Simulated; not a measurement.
**Magnetic state of Mn3ZnC from several starts**

Aim: find out whether Mn3ZnC carries moments, and which collinear order costs least.

Method: PBE; plane-wave spin-polarised DFT, collinear, PAW, self-consistent single point; PAW set soft_1.

**1. Starting point**

Symmetry: Pm-3m, No. 221, cubic system. The conventional cell has a = 3.876 Å, b = 3.876 Å, c = 3.876 Å, α = 90.00°, β = 90.00°, γ = 90.00°. Mn has 2 C at 1.94 Å and 4 Zn at 2.74 Å and 8 Mn at 2.74 Å nearest. Nearest to Zn lie 12 Mn at 2.74 Å. C has 6 Mn at 1.94 Å nearest. Farther neighbours are not listed.

Coordinates:

```cif
data_structure
_symmetry_space_group_name_H-M 'Pm-3m'
_symmetry_Int_Tables_number 221
_cell_length_a 3.8755
_cell_length_b 3.8755
_cell_length_c 3.8755
_cell_angle_alpha 90.000
_cell_angle_beta 90.000
_cell_angle_gamma 90.000
_cell_volume 58.21
loop_
_atom_site_label
_atom_site_type_symbol
_atom_site_symmetry_multiplicity
_atom_site_Wyckoff_symbol
_atom_site_fract_x
_atom_site_fract_y
_atom_site_fract_z
_atom_site_occupancy
Mn1 Mn 3 c 0.00000 0.50000 0.50000 1
Zn1 Zn 1 a 0.00000 0.00000 0.00000 1
C1 C 1 b 0.50000 0.50000 0.50000 1
```

**2. Run 1 (ferro +++)**

The first start has every moment pointing the same way.

Input file input.yaml:

```yaml
crystal:
  lattice:
    - [3.875537, 0.0, 0.0]
    - [0.0, 3.875537, 0.0]
    - [0.0, 0.0, 3.875537]
  atoms:
    - { symbol: Mn, position: [0.0, 0.5, 0.5], spin: 3.5 }
    - { symbol: Mn, position: [0.5, 0.5, 0.0], spin: 3.5 }
    - { symbol: Mn, position: [0.5, 0.0, 0.5], spin: 3.5 }
    - { symbol: Zn, position: [0.0, 0.0, 0.0] }
    - { symbol: C, position: [0.5, 0.5, 0.5] }
magnetization:
  spin_polarized: true
kpoints:
  mp_grid: { grid: [8, 8, 8] }
hamiltonian:
  xc: pbe
  pseudopotentials: { kind: paw, paw: { folder: soft_1 } }
scf:
  occupations: { method: fermi_dirac, width: 0.05 }
  lower_state_search: "off"
checkpoint:
  write: ground.run
  compress: false
  write_wavefunctions: false
  write_every: 100000
```

Started as:

```console
> dft run input.yaml --threads 4 --pin off --max-ram 8192MiB --backend cpu --events-out ev --progress --plain --runs-dir out
```

Numbers of over 12 decimals in the logs are rounded to 6 here.

The program printed:

```text
Engine: dft, aarch64-unknown-linux-gnu
Pseudopotentials: kind: paw
Pseudopotential: Mn, paw, valence charge 15, recommended cutoff 420 eV (normal), soft_1/Mn.paw
Pseudopotential: Zn, paw, valence charge 12, recommended cutoff 420 eV (normal), soft_1/Zn.paw
Pseudopotential: C, paw, valence charge 4, recommended cutoff 420 eV (normal), soft_1/C.paw
Functional definition: PBE
  parameter kappa = 0.804
  parameter beta = 0.066725
  exchange = pbe_x(kappa = kappa, mu = beta*pi^2/3)
  correlation = pbe_c(beta = beta)
Crystal: 5 atoms, lattice volume = 58.210 Å³
Basis set: ecut = 420 eV, 1141 PW (Γ)
Bands: 43, of which v1, the nominal top of the filled ones, is band 31 counted from 1 (30 counted from 0)
Symmetry: 48 space group operations
Space group: Pm-3m (ITA 221), of the structure as read, at distance tolerance 3.9e-5 Å
Magnetic group: BNS 221.92 (UNI 1594), of the structure as read, at distance tolerance 3.9e-5 Å
k-points: 35 of 512
Non-local potential: Mn, projectors of the file, l = 0: 3, l = 1: 2, l = 2: 3, l = 3: 1
Non-local potential: Zn, projectors of the file, l = 0: 2, l = 1: 2, l = 2: 3, l = 3: 1
Non-local potential: C, projectors of the file, l = 0: 2, l = 1: 2, l = 2: 1
PAW form: soft (Blöchl's): semilocal exchange-correlation on the pseudo side does not see the compensation charge
PAW one-centre angular grid: Mn, 590 points (default); XC on 64 Gauss nodes
PAW one-centre angular grid: Zn, 590 points (default); XC on 64 Gauss nodes
PAW one-centre angular grid: C, 110 points (default); XC on 64 Gauss nodes
Initial density: superposition of atomic densities (chi_scale 0.1, normalization cell, long waves kept (reshape's long-wave potential 0.01 eV rms))
Starting moments: Σ|m| = 10.5 μB on 3 of 5 sites
Initial wavefunctions: pseudopotential atomic-orbital guess
Functional: x = pbe(κ = 0.804, μ = 0.219515), c = pbe(β = 0.066725)
SCF iter   1: F=—  HF=-15267.664075 eV  |F-HF|=—  |Δ(HF+E_count)|=         —  Δρ=6.36e-2 (↑3.87e-2 ↓6.36e-2)  dr2=7.13e0  dr2_m=5.21e-1  M=8.567 μB ∫|m|=9.110 μB  β_m=0.30  ethr=3.10e-3  ⟨swp⟩=6.6  Hψ=11473  notcnv=0  defer=2
preconditioner: auto → Kerker (q_TF=auto, 2.750 Å⁻¹)  [metal: Δε(μ)=0.004 eV  Ē_g=8.316 eV  σ=0.050 eV  W_gap=0.02  n_scr=18 (ndim 8)  ℏωp=29.6 eV  f_vac=0.000  D(μ)=4.99/eV (n_scr^D=56)]
spin=Collinear: Kerker preconditioning applied to the charge; magnetization (m = ρ↑ − ρ↓) channel mixes plain (no charge-response kernel on spin).
SCF iter   2: F=—  HF=-15266.871396 eV  |F-HF|=—  |Δ(HF+E_count)|=   7.93e-1  Δρ=4.81e-2 (↑3.31e-2 ↓4.81e-2)  dr2=2.57e0  dr2_m=6.58e-1  M=8.219 μB ∫|m|=8.894 μB  β_m=0.30  ethr=3.10e-3  ⟨swp⟩=2.0  Hψ=5300  notcnv=0  defer=238
Mixer restart at iter 2: flushing history
spin-set hold released at iteration 2 (the charge has settled, or the pull on large starting moments outlasts its swing): the magnetisation degrees of freedom join the quasi-Newton model from the next iteration; the mixer history was flushed
SCF iter   3: F=—  HF=-15266.683281 eV  |F-HF|=—  |Δ(HF+E_count)|=   1.88e-1  Δρ=4.19e-2 (↑3.11e-2 ↓4.19e-2)  dr2=1.27e0  dr2_m=6.11e-1  M=7.820 μB ∫|m|=8.591 μB  β_m=0.45  ethr=3.10e-3  ⟨swp⟩=1.9  Hψ=3885  notcnv=0  defer=242
SCF iter   4: F=—  HF=-15266.634839 eV  |F-HF|=—  |Δ(HF+E_count)|=   4.84e-2  Δρ=1.48e-2 (↑1.48e-2 ↓1.46e-2)  dr2=1.68e-1  dr2_m=1.02e-1  M=7.142 μB ∫|m|=7.995 μB  β_m=0.64  ethr=2.08e-3  ⟨swp⟩=2.1  Hψ=4007  notcnv=0  defer=242
SCF iter   5: F=—  HF=-15266.622425 eV  |F-HF|=—  |Δ(HF+E_count)|=   1.24e-2  Δρ=4.85e-3 (↑4.11e-3 ↓4.85e-3)  dr2=1.51e-2  dr2_m=3.12e-3  M=6.939 μB ∫|m|=7.750 μB  β_m=0.68  ethr=2.76e-4  ⟨swp⟩=2.9  Hψ=5480  notcnv=0  defer=237
SCF iter   6: F=—  HF=-15266.622571 eV  |F-HF|=—  |Δ(HF+E_count)|=   1.46e-4  Δρ=1.38e-3 (↑1.38e-3 ↓1.22e-3)  dr2=3.04e-3  dr2_m=3.03e-4  M=6.960 μB ∫|m|=7.761 μB  β_m=0.71  ethr=2.47e-5  ⟨swp⟩=2.0  Hψ=4991  notcnv=0  defer=238
SCF iter   7: F=—  HF=-15266.621474 eV  |F-HF|=—  |Δ(HF+E_count)|=   1.10e-3  Δρ=1.00e-3 (↑1.00e-3 ↓4.58e-4)  dr2=8.07e-4  dr2_m=1.30e-4  M=6.965 μB ∫|m|=7.758 μB  β_m=0.71  ethr=4.98e-6  ⟨swp⟩=2.0  Hψ=3427  notcnv=0  defer=238
SCF iter   8: F=—  HF=-15266.621354 eV  |F-HF|=—  |Δ(HF+E_count)|=   1.20e-4  Δρ=5.31e-4 (↑3.22e-4 ↓5.31e-4)  dr2=4.30e-4  dr2_m=9.59e-6  M=6.965 μB ∫|m|=7.754 μB  β_m=0.62  ethr=1.32e-6  ⟨swp⟩=2.6  Hψ=4955  notcnv=0  defer=238
SCF iter   9: F=—  HF=-15266.621293 eV  |F-HF|=—  |Δ(HF+E_count)|=   6.17e-5  Δρ=1.66e-4 (↑1.01e-4 ↓1.66e-4)  dr2=4.31e-5  dr2_m=1.68e-6  M=6.961 μB ∫|m|=7.749 μB  β_m=0.81  ethr=7.05e-7  ⟨swp⟩=2.0  Hψ=3250  notcnv=0  defer=238
SCF iter  10: F=—  HF=-15266.621286 eV  |F-HF|=—  |Δ(HF+E_count)|=   6.12e-6  Δρ=3.52e-5 (↑3.33e-5 ↓3.52e-5)  dr2=1.54e-6  dr2_m=7.70e-8  M=6.959 μB ∫|m|=7.746 μB  β_m=0.91  ethr=7.07e-8  ⟨swp⟩=2.1  Hψ=3506  notcnv=0  defer=238
SCF iter  11: F=-15266.621286 eV  HF=-15266.621286 eV  |F-HF|=2.28e-9  |Δ(HF+E_count)|=   6.47e-8  Δρ=5.50e-6 (↑4.16e-6 ↓5.50e-6)  dr2=3.86e-8  dr2_m=3.78e-9  M=6.959 μB ∫|m|=7.746 μB  ethr=1.64e-10  ⟨swp⟩=2.0  Hψ=8851  notcnv=0
SCF 1 converged in 11 iterations: F = -15266.621286 eV  dr2 = 3.86e-8
  greatest PAW one-centre occupation: 1.001 electrons in one spin orbital (limit 2), on the Mn atom at site 0 (counted from 0), in its partial waves of l = 1
SCF converged after 11 iterations
Magnetization: 6.9587 μB (33.9793 up, 27.0207 down)
Absolute magnetization: 7.7564 μB (∫|ρ↑−ρ↓|, with the PAW one-centre terms)
Spin contamination: 0.1513 ħ² per cell (⟨S²⟩ above its minimum at these occupations)
Per-site moments (μB) at R_I (Å): [(2.098399, 0.79932950625), (2.098399, 0.79932950625), (2.098399, 0.79932950625), (-0.078394, 1.130423), (-0.173569, 0.79932950625)]
Free energy (F): -15266.621286 eV
Harris-Foulkes:  -15266.621286 eV  (|F-HF|=2.28e-9)
Internal energy: -15266.600648 eV  (E = F + TS)
E sigma→0 (E₀):  -15266.610967 eV
Entropy (-TS):   -0.020639 eV (-4.128 meV/atom)
Fermi energy:    15.119048 eV
--- Per-component energies (eV) ---
  E_band       = -576.535973
  E_kinetic    = 1192.425506
  E_local      = -8026.839495  (includes V_loc(G=0)·N_el)
  E_nonlocal   = 2214.742779
  E_hartree    = 3023.970636
  E_xc         = -454.895002
  E_vxc        = -530.441477  (∫ρ·V_xc dr)
  E_paw        = -5977.810015  (= ΣΔE_a)
  E_vpaw       = -1474.356588  (= ΣTr[D̂ρ^β])
  E_aug_tail   = 0.000114  (compensation charges beyond the density's cutoff)
  E_ewald      = -7238.195171
  E_smearing   = -0.020639  (= −TS)
  E_closure    = 0.000000  (closes the sum)
  Σ components = -15266.621286   (vs F -15266.621286, Δ=0.00e0)
```

Run time: 2.4 s. Hardware: 4 threads of Arm Neoverse V2, shared host; peak memory 0.42 GiB; 8.8 s of CPU time.

Reading the cycles: dr2 is the Hartree energy of the density residual (eV), the measure of convergence; HF is the Harris–Foulkes estimate of the energy, which meets the free energy F at convergence.

Site moment by atom:

```
atom  site moment (μB)
 Mn1              2.10
 Mn2              2.10
 Mn3              2.10
 Zn4             -0.08
  C5             -0.17
```

The run ends ferromagnetic, with moments up to 2.10 μB.

**3. Start 2: antiferro q=(0,0,1/2) +−+−+−**

Wavevectors q are in fractions of the reciprocal vectors of the first cell as typed.

Opposed moments come next; the k mesh has the same density, so that energies compare.

The cell is doubled to 10 atoms to hold this order.

input.yaml, the sections that differ from step 2:

```yaml
crystal:
  lattice:
    - [3.875537, 0.0, 0.0]
    - [0.0, 3.875537, 0.0]
    - [0.0, 0.0, 7.751074]
  atoms:
    - { symbol: Mn, position: [0.0, 0.5, 0.25], spin: 3.5 }
    - { symbol: Mn, position: [0.0, 0.5, 0.75], spin: -3.5 }
    - { symbol: Mn, position: [0.5, 0.5, 0.0], spin: 3.5 }
    - { symbol: Mn, position: [0.5, 0.5, 0.5], spin: -3.5 }
    - { symbol: Mn, position: [0.5, 0.0, 0.25], spin: 3.5 }
    - { symbol: Mn, position: [0.5, 0.0, 0.75], spin: -3.5 }
    - { symbol: Zn, position: [0.0, 0.0, 0.0] }
    - { symbol: Zn, position: [0.0, 0.0, 0.5] }
    - { symbol: C, position: [0.5, 0.5, 0.25] }
    - { symbol: C, position: [0.5, 0.5, 0.75] }
kpoints:
  mp_grid: { grid: [8, 8, 4] }
# magnetization, hamiltonian, scf, checkpoint: as in step 2
```

The program printed:

```text
[...]
Crystal: 10 atoms, lattice volume = 116.419 Å³
Basis set: ecut = 420 eV, 2281 PW (Γ)
Bands: 86, of which v1, the nominal top of the filled ones, is band 61 counted from 1 (60 counted from 0)
Symmetry: 8 space group operations
[...]
k-points: 45 of 256 (time reversal used)
[...]
Starting moments: Σ|m| = 21 μB on 6 of 10 sites
Starting magnetic order: antiferromagnet; a translation exchanges its spin sublattices: spin-degenerate at every k-point
[...]
SCF iter   1: F=—  HF=-30535.396939 eV  |F-HF|=—  |Δ(HF+E_count)|=         —  Δρ=5.17e-2 (↑5.17e-2 ↓5.17e-2)  dr2=1.51e1  dr2_m=8.57e-1  M=0.000 μB ∫|m|=18.391 μB  β_m=0.30  ethr=3.10e-3  ⟨swp⟩=6.0  Hψ=13923  notcnv=0  defer=62
[...]
SCF iter  23: F=-30532.939571 eV  HF=-30532.939571 eV  |F-HF|=1.56e-8  |Δ(HF+E_count)|=   4.89e-8  Δρ=2.25e-6 (↑2.25e-6 ↓2.25e-6)  dr2=1.77e-8  dr2_m=3.53e-10  M=0.000 μB ∫|m|=13.594 μB  ethr=3.01e-11  ⟨swp⟩=1.0  Hψ=10203  notcnv=0
SCF 1 converged in 23 iterations: F = -30532.939571 eV  dr2 = 1.77e-8
[...]
SCF converged after 23 iterations
an eigenvalue changed by more than its tolerance at an iteration that met the thresholds in force, so the SCF went on 2 times, its first undamped step at iteration 20: the last check found none over its tolerance
Magnetization: 0.0000 μB (61.0000 up, 61.0000 down)
Absolute magnetization: 13.6015 μB (∫|ρ↑−ρ↓|, with the PAW one-centre terms)
[...]
Per-site moments (μB) at R_I (Å): [(1.840839, 0.79932950625), (-1.840839, 0.79932950625), (1.882035, 0.799330), (-1.882035, 0.79932950625), (1.840839, 0.79932950625), (-1.840839, 0.79932950625), (-0.020672, 1.130423), (0.020672, 1.130423), (-0.086341, 0.79932950625), (0.086341, 0.799330)]
Free energy (F): -30532.939571 eV
[...]
Internal energy: -30532.857349 eV  (E = F + TS)
E sigma→0 (E₀):  -30532.898460 eV
Entropy (-TS):   -0.082222 eV (-8.222 meV/atom)
Fermi energy:    15.042611 eV
[...]
```

It took 24 s on 4 threads; peak memory 0.82 GiB.

Site moment by atom:

```csv
atom,site moment (μB)
Mn1,1.84
Mn2,-1.84
Mn3,1.88
Mn4,-1.88
Mn5,1.84
Mn6,-1.84
Zn7,-0.02
Zn8,0.02
C9,-0.09
C10,0.09
```

The run ends antiferromagnetic, with moments up to 1.88 μB, 30.3 meV an atom above the first run in free energy.

**4. Run 3 (antiferro q=(0,1/2,1/2) +−+−+−)**

The density is converged from the given moments; the state reached depends on that start.

This order needs a doubled cell of 10 atoms.

This run holds the same structure in another cell (b 3.876 → 7.751 Å, c 7.751 → 5.481 Å, α 90.0 → 45.0°).

input.yaml, the sections that differ from step 3:

```yaml
crystal:
  lattice:
    - [3.875537, 0.0, 0.0]
    - [0.0, 7.751074, 0.0]
    - [0.0, 3.875537, 3.875537]
  atoms:
    - { symbol: Mn, position: [0.0, 0.0, 0.5], spin: 3.5 }
    - { symbol: Mn, position: [0.0, 0.5, 0.5], spin: -3.5 }
    - { symbol: Mn, position: [0.5, 0.25, 0.0], spin: 3.5 }
    - { symbol: Mn, position: [0.5, 0.75, 0.0], spin: -3.5 }
    - { symbol: Mn, position: [0.5, 0.75, 0.5], spin: 3.5 }
    - { symbol: Mn, position: [0.5, 0.25, 0.5], spin: -3.5 }
    - { symbol: Zn, position: [0.0, 0.0, 0.0] }
    - { symbol: Zn, position: [0.0, 0.5, 0.0] }
    - { symbol: C, position: [0.5, 0.0, 0.5] }
    - { symbol: C, position: [0.5, 0.5, 0.5] }
kpoints:
  mp_grid: { grid: [8, 4, 8] }
# magnetization, hamiltonian, scf, checkpoint: as in step 3
```

The program printed:

```text
[...]
Crystal: 10 atoms, lattice volume = 116.419 Å³
Basis set: ecut = 420 eV, 2273 PW (Γ)
Bands: 86, of which v1, the nominal top of the filled ones, is band 61 counted from 1 (60 counted from 0)
Symmetry: 4 space group operations
[...]
k-points: 65 of 256 (time reversal used)
[...]
Starting moments: Σ|m| = 21 μB on 6 of 10 sites
[...]
Free energy (F): -30532.996714 eV
[...]
Internal energy: -30532.928770 eV  (E = F + TS)
E sigma→0 (E₀):  -30532.962742 eV
Entropy (-TS):   -0.067944 eV (-6.794 meV/atom)
Fermi energy:    15.042474 eV
[...]
[key lines of the parts left out:]
SCF converged after 16 iterations
Magnetization: 0.0000 μB (61.0000 up, 61.0000 down)
```

Elapsed: 24 s, on 4 threads; peak memory 0.99 GiB.

Site moment by atom:

```
atom  site moment (μB)
 Mn1              2.24
 Mn2             -2.24
 Mn3              1.78
 Mn4             -1.78
 Mn5              1.78
 Mn6             -1.78
 Zn7              0.00
 Zn8              0.00
  C9             -0.04
 C10              0.04
```

The run ends antiferromagnetic, with moments up to 2.24 μB, 24.6 meV an atom above the first run in free energy.

**5. Start 4: antiferro q=(0,0,1/2) +−+−−+**

A self-consistent run from these starting moments shows which magnetic state they lead to.

The cell is doubled to 10 atoms to hold this order.

input.yaml, the sections that differ from step 4:

```yaml
crystal:
  lattice:
    - [3.875537, 0.0, 0.0]
    - [0.0, 3.875537, 0.0]
    - [0.0, 0.0, 7.751074]
  atoms:
    - { symbol: Mn, position: [0.0, 0.5, 0.25], spin: 3.5 }
    - { symbol: Mn, position: [0.0, 0.5, 0.75], spin: -3.5 }
    - { symbol: Mn, position: [0.5, 0.5, 0.0], spin: 3.5 }
    - { symbol: Mn, position: [0.5, 0.5, 0.5], spin: -3.5 }
    - { symbol: Mn, position: [0.5, 0.0, 0.25], spin: -3.5 }
    - { symbol: Mn, position: [0.5, 0.0, 0.75], spin: 3.5 }
    - { symbol: Zn, position: [0.0, 0.0, 0.0] }
    - { symbol: Zn, position: [0.0, 0.0, 0.5] }
    - { symbol: C, position: [0.5, 0.5, 0.25] }
    - { symbol: C, position: [0.5, 0.5, 0.75] }
kpoints:
  mp_grid: { grid: [8, 8, 4] }
# magnetization, hamiltonian, scf, checkpoint: as in step 4
```

The program printed:

```text
[...]
Crystal: 10 atoms, lattice volume = 116.419 Å³
Basis set: ecut = 420 eV, 2281 PW (Γ)
Bands: 86, of which v1, the nominal top of the filled ones, is band 61 counted from 1 (60 counted from 0)
Symmetry: 8 space group operations
[...]
k-points: 45 of 256 (time reversal used)
[...]
Starting moments: Σ|m| = 21 μB on 6 of 10 sites
[...]
Free energy (F): -30532.992002 eV
[...]
Internal energy: -30532.927233 eV  (E = F + TS)
E sigma→0 (E₀):  -30532.959618 eV
Entropy (-TS):   -0.064769 eV (-6.477 meV/atom)
Fermi energy:    15.068900 eV
[...]
[key lines of the parts left out:]
SCF converged after 18 iterations
Magnetization: 0.0000 μB (61.0000 up, 61.0000 down)
```

Wall time 16 s (4 threads); peak memory 0.82 GiB; 61 s of CPU time.

The run ends antiferromagnetic, with moments up to 2.10 μB, 25.1 meV an atom above the first run in free energy.

(Part 1 of 2 ends here.)

[Logs and program files are shortened in this print: banners, set-up blocks, solver, clock and traceback lines can be left out without a mark of their own.]

[Logs are printed without paths, hosts, clocks, repeated set-up lines and the standing remarks that a program may print on its own settings, such as how far it seeks lower states.]

[Hosts, paths, dates, database ids (printed as entryN), source tags and the programs' standing remarks are cut or masked in the printed files.]

[Where a cell is said to come from a database of computed structures, the database is the Materials Project.]
